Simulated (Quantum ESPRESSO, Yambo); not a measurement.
# A GW chain in Yambo: MoSe2 (P6_3/mmc), part 2 of 3

Wanted: ground state, empty states, screening and self-energy for MoSe2 (P6_3/mmc).

Quantum ESPRESSO 7.5 and Yambo 5.3.0; PBE and many-body steps on it, plane waves. Known limits of the many-body steps: not at the basis limit; no spin-orbit coupling; coarse k mesh.

So far. Step 2 (Ground state): The gap is indirect, with the least direct gap 0.60 eV higher. Step 3 (Bands along the symmetry lines): The gap is 0.843 eV, as in the run before at this level.

The database entry behind the starting cell has ideal inner coordinates that were not refined, so it need not match the best structure at ambient conditions.

## 4. Empty states on the mesh, 3×3×1 mesh, 158 bands

Level of this step: DFT, PBE, plane waves, norm-conserving pseudopotentials (Quantum ESPRESSO).

The sums over transitions need many empty states on a uniform mesh; this step solves for them.

The input, pw.in:

```
&control
  calculation = 'nscf'
  prefix = 'x'
  outdir = 'o'
  pseudo_dir = 'pseudo'
/
&system
  ibrav = 0
  nat = 6
  ntyp = 2
  ecutwfc = 104.0
  nbnd = 158
  force_symmorphic = .true.
/
&electrons
  conv_thr = 1e-9
  electron_maxstep = 80
  diago_full_acc = .true.
  diago_thr_init = 5e-6
/
ATOMIC_SPECIES
  Mo 95.95 Mo.upf
  Se 78.971 Se.upf
CELL_PARAMETERS angstrom
  3.2880000000 0.0000000000 0.0000000000
  -1.6440000000 2.8474915276 0.0000000000
  0.0000000000 0.0000000000 12.9000000000
ATOMIC_POSITIONS crystal
  Mo 0.3333333333 0.6666666667 0.2500000000
  Mo 0.6666666667 0.3333333333 0.7500000000
  Se 0.3333333333 0.6666666667 0.6202353616
  Se 0.6666666667 0.3333333333 0.1202353616
  Se 0.3333333333 0.6666666667 0.8797646383
  Se 0.6666666667 0.3333333333 0.3797646384
K_POINTS automatic
  3 3 1 0 0 0
```

Command:

```sh
> OMP_NUM_THREADS=1 mpirun -n 8 pw.x -nk 4 -in pw.in > pw.out
```

Output:

```text
[banner, memory and clock lines left out]
Program PWSCF v.7.5 starts

     Atomic positions and unit cell read from directory:
     o/x.save/

     Message from routine setup:
     using ibrav=0 with symmetry is DISCOURAGED, use correct ibrav instead

     Message from routine divide_et_impera:
     suboptimal parallelization: some nodes have no k-points

     bravais-lattice index     =            0
     lattice parameter (alat)  =       6.2134  a.u.
     unit-cell volume          =     815.0431 (a.u.)^3
     number of atoms/cell      =            6
     number of atomic types    =            2
     number of electrons       =       124.00
     number of Kohn-Sham states=          158
     kinetic-energy cutoff     =     104.0000  Ry
     charge density cutoff     =     416.0000  Ry
     Exchange-correlation= PBE
                           (   1   4   3   4   0   0   0)

     celldm(1)=   6.213419  celldm(2)=   0.000000  celldm(3)=   0.000000
     celldm(4)=   0.000000  celldm(5)=   0.000000  celldm(6)=   0.000000

     crystal axes: (cart. coord. in units of alat)
               a(1) = (   1.000000   0.000000   0.000000 )
               a(2) = (  -0.500000   0.866025   0.000000 )
               a(3) = (   0.000000   0.000000   3.923358 )

     reciprocal axes: (cart. coord. in units 2 pi/alat)
               b(1) = (  1.000000  0.577350 -0.000000 )
               b(2) = (  0.000000  1.154701  0.000000 )
               b(3) = (  0.000000 -0.000000  0.254884 )
     Pseudo is Norm-conserving + core correction, Zval = 14.0
     Generated using ONCVPSP code by D. R. Hamann
     Using radial grid of 1640 points,  6 beta functions with:
     Pseudo is Norm-conserving + core correction, Zval = 24.0
     Generated using ONCVPSP code by D. R. Hamann
     Using radial grid of 1214 points,  6 beta functions with:
     Mo               14.00    95.95000     Mo( 1.00)
     Se               24.00    78.97100     Se( 1.00)

     12 Sym. Ops., with inversion, found

   Cartesian axes

     site n.     atom                  positions (alat units)
         1        Mo     tau(   1) = (  -0.0000000   0.5773503   0.9808394  )
         2        Mo     tau(   2) = (   0.5000000   0.2886751   2.9425182  )
         3        Se     tau(   3) = (  -0.0000000   0.5773503   2.4334052  )
         4        Se     tau(   4) = (   0.5000000   0.2886751   0.4717263  )
         5        Se     tau(   5) = (  -0.0000000   0.5773503   3.4516313  )
         6        Se     tau(   6) = (   0.5000000   0.2886751   1.4899525  )

     number of k points=     3
                       cart. coord. in units 2pi/alat
        k(    1) = (   0.0000000   0.0000000   0.0000000), wk =   0.2222222
        k(    2) = (   0.0000000   0.3849002   0.0000000), wk =   1.3333333
        k(    3) = (   0.3333333   0.5773503   0.0000000), wk =   0.4444444

     Dense  grid:   116841 G-vectors     FFT dimensions: (  45,  45, 160)

     The potential is recalculated from file :
     o/x.save/charge-density

     Starting wfcs are   72 randomized atomic wfcs +   86 random wfcs

     Band Structure Calculation

     End of band structure calculation

          k = 0.0000 0.0000 0.0000 ( 14581 PWs)   bands (ev):

  -194.5484-194.5484-194.5484-194.5484-134.0470-134.0470-134.0470-134.0470
  -134.0470-134.0470-134.0470-134.0470-133.9988-133.9988-133.9988-133.9988
   -47.6119 -47.6119 -34.2403 -34.2403 -34.2403 -34.2403 -34.2400 -34.2400
   -34.2400 -34.2400 -34.1989 -34.1989 -34.1986 -34.1986 -34.1980 -34.1980
   -34.1977 -34.1977 -34.1836 -34.1832 -34.1815 -34.1812 -21.7761 -21.7760
[...]
[... 8 further rows ...]
[...]
55.3946  55.3947  56.2839  56.3578  56.3578  56.7718

          k = 0.0000 0.3849 0.0000 ( 14586 PWs)   bands (ev):

  -194.5484-194.5484-194.5484-194.5484-134.0470-134.0470-134.0470-134.0470
  -134.0470-134.0470-134.0470-134.0470-133.9988-133.9988-133.9988-133.9988
[...]
[... 8 further rows ...]
[...]
53.9754  54.0751  54.1793  54.9569  55.0367  55.1498

          k = 0.3333 0.5774 0.0000 ( 14634 PWs)   bands (ev):

  -194.5484-194.5484-194.5484-194.5484-134.0470-134.0470-134.0470-134.0470
  -134.0470-134.0470-134.0470-134.0470-133.9988-133.9988-133.9988-133.9988
[...]
20.2462  20.8327  23.2978  23.2978  23.3542  24.3330  24.3330  24.8719
     [... 8 further rows ...]
    49.5867  49.7268  50.3399  50.3399  51.2833  51.2833  51.5557  51.5557
    51.7128  51.8626  51.8627  52.9155  53.7431  53.9632

     highest occupied, lowest unoccupied level (ev):    13.5667   14.7506

     XML data file, pseudopotentials, collected wavefunctions
```

The job ended after 16 s (8 MPI ranks of Arm Neoverse V2, shared host; peak memory 1.1 GiB; 2 min of CPU time).

Numbers from this step:

- gap: 1.184 eV
- k of the valence top: 0, 0, 0
- k of the conduction bottom: 0.3333, 0.3333, 0
- least direct gap: 1.442 eV
- k points computed: 3
- lowest point of the top converged band, above the valence top: 40.40 eV

On this mesh the gap is 1.184 eV. The earlier step found 0.843 eV, so this mesh misses an edge.

## 5. Conversion and set-up

This step: Yambo 5.3.0; conversion and set-up on PBE, plane waves, norm-conserving pseudopotentials.

The states are converted to the many-body program's format and the q mesh is built.

Command:

```sh
> (cd o/x.save; p2y > p2y.log; mv SAVE ../..); yambo > setup.log
```

Output:

```text
 Yambo, version 5.3.0

 [02] CORE Variables Setup
 =========================

  [02.01] Unit cells
  ==================

  Cell kind             :  HCP
  Atoms in the cell     :  Mo  Se
  number of Mo atoms    :  2
  number of Se atoms    :   4

  List of atomic masses
  Mass of Mo    :  95.95000
  Mass of Se    :  78.97100

  List of atomic coordinates    : [cc]
  Mo1       : -0.31067E-09   3.5873       6.0944      order 1
  Mo2       :   3.10671   1.79366  18.28310  order 2
  Se1       : -0.31067E-09   3.5873       15.120      order 3
  Se2       :  3.106710  1.793660  2.931034  order 4
  Se3       : -0.31067E-09   3.5873       21.446      order 5
  Se4       :  3.106710  1.793660  9.257700  order 6

  Alat factors          :   6.21342   5.38098  24.37747 [a.u.]
  Direct lattice volume :  815.0431 [a.u.]
  Direct lattice vectors:  A[ 1 ]  A[ 2 ]  A[ 3 ]
   A[ 1 ]:  1.000000  0.000000  0.000000  [iru]
   6.213419  0.000000  0.000000  [cc]
   A[ 2 ]: -0.500000  1.000000  0.000000  [iru]
  -3.106710  5.380979  0.000000  [cc]
   A[ 3 ]:  0.000000  0.000000  1.000000  [iru]
    0.00000   0.00000  24.37747  [cc]

  Recip. lattice volume :  0.304340 [a.u.]
  Recip. lattice vectors:  B[ 1 ]  B[ 2 ]  B[ 3 ]
   B[ 1 ]:  1.000000  0.500000  0.000000  [iku]
   1.011228  0.583833 -0.000000  [cc]
   B[ 2 ]:  0.000000  1.000000  0.000000  [iku]
   0.000000  1.167666  0.000000  [cc]
   B[ 3 ]:  0.000000  0.000000  1.000000  [iku]
   0.000000 -0.000000  0.257746  [cc]

  [02.02] Symmetries
  ==================

  Inversion symmetry    : yes
  Spatial inversion     : yes
  Inversion index       :   7
  K-space Time-reversal : no
  Magnetic symmetries   : no
  Group table correct   : yes
  Symmetries units      :  [cc]

   [S  1]:   1.0000       0.0000       0.0000     -0.21799E-16   1.0000       0.0000       0.0000       0.0000       1.0000
   [S  2]:   1.0000       0.0000       0.0000     -0.21799E-16  -1.0000       0.0000       0.0000       0.0000      -1.0000
   [S  3]: -0.500000  0.866025  0.000000 -0.866025 -0.500000  0.000000  0.000000  0.000000  1.000000
[...]
[S 11]:  0.500000  0.866025  0.000000  0.866025 -0.500000  0.000000  0.000000  0.000000  1.000000
   [S 12]:  0.500000 -0.866025  0.000000 -0.866025 -0.500000  0.000000  0.000000  0.000000  1.000000

  [02.03] Reciprocal space
  ========================

  nG shells         :   5308
  nG charge         :  116841
  nG WFs            :  17445
  nC WFs            :  14634
  G-vecs. in first 80 shells:  [ Number ]
     1    3    5    7    9   15   27   39   41
    53   55   67   79   81   93   99  111  113
   125  137  149  161  163  169  181  193  205
[...]
799   811   823   835   859   871   877   889
  ...
  Shell energy in first 80 shells:  [ mHa ]
[...]
7473.69      7510.05      7658.74      7763.10      8093.69      8155.41      8180.66      8213.88
  ...

  [02.04] K-grid lattice
  ======================

  Compatible Grid is   : 2D
  Base K vectors       :  K_min[ 1 ]  K_min[ 2 ]  K_min[ 3 ]
  K_min[ 1 ] : -0.83903E-17  0.33333       0.0000     [rlu]
  K_min[ 2 ] :  0.33333     -0.50612E-11   0.0000     [rlu]
  Grid dimensions      :  3  3
  K lattice UC volume  :  0.033816 [a.u.]

  IBZ K-points                                      :  3
  BZ  K-points                                      :   9

  K/Q-points units:
  rlu = crystal or reduced units; cc = cartesian coordinates; iku = interal k-units

  K [1]          [rlu]:  0.000000  0.000000  0.000000
         WF components:  14581
  K [2]          [rlu]:  0.000000  0.333333  0.000000
         WF components:  14586
  K [3]          [rlu]:  0.333333  0.333333  0.000000
         WF components:  14634

  [02.05] Energies & Occupations
  ==============================

  [X] === General ===
  [X] Electronic Temperature                        :  0.000000  0.000000 [eV K]
  [X] Bosonic    Temperature                        :  0.000000  0.000000 [eV K]
  [X] Finite Temperature mode                       : no
  [X] El. density                                   :  0.10267E+25 [cm-3]
  [X] Fermi Level                                   :  13.56666 [eV]

  [X] === Gaps and Widths ===
  [X] Conduction Band Min                           :  1.183936 [eV]
  [X] Valence Band Max                              :  0.000000 [eV]
  [X] Filled Bands                                  :   62
  [X] Empty Bands                                   :   63  158
  [X] Direct Gap                                    :  1.441689 [eV]
  [X] Direct Gap localized at k                     :  3
  [X] Indirect Gap                                  :  1.183936 [eV]
  [X] Indirect Gap between kpts                     :  1  3
  [X] Last valence band width                       :  1.264848 [eV]
  [X] 1st conduction band width                     :  1.309470 [eV]

  E @ K [1]:  [eV]
  -208.1150 -208.1150 -208.1150 -208.1150 -147.6136 -147.6136 -147.6136 -147.6136
[...]
[... 4 further rows ...]
[...]
occ @ K [1]
[...]
[... 4 further rows ...]
[...]
E @ K [2]:  [eV]
[...]
[... 4 further rows ...]
[...]
occ @ K [2]
[...]
[... 4 further rows ...]
[...]
E @ K [3]:  [eV]
[...]
[... 4 further rows ...]
[...]
occ @ K [3]
[...]
[... 4 further rows ...]
   0.000000  0.000000  0.000000  0.000000  0.000000  0.000000  0.000000  0.000000
   0.000000  0.000000  0.000000  0.000000  0.000000  0.000000  0.000000  0.000000

 [03] Transferred momenta grid and indexing
 ==========================================

 IBZ Q-points                                      :  3
 BZ  Q-points                                      :   9

 K/Q-points units:
 rlu = crystal or reduced units; cc = cartesian coordinates; iku = interal k-units

 Q [1]          [rlu]:  0.000000  0.000000  0.000000
 Q [2]          [rlu]: -0.83903E-17  0.33333       0.0000
 Q [3]          [rlu]:  0.333333  0.333333  0.000000

  [03.01] X indexes
  =================

   [03.01.01] Sigma indexes
   ========================

 [06] Game Over & Game summary
```

(Continued in part 3 of 3.)

[Paths, hosts, dates, memory and timing lines, banners, echoed tables and standing remarks are left out of the program output.]

[Logs are printed without paths, hosts, clocks, repeated set-up lines and the standing remarks that a program may print on its own settings, such as how far it seeks lower states.]

[Runs of the session that timed out or met a known fault of the program may be left out.]

[Hosts, paths, dates, database ids (printed as entryN), source tags and the programs' standing remarks are cut or masked in the printed files.]
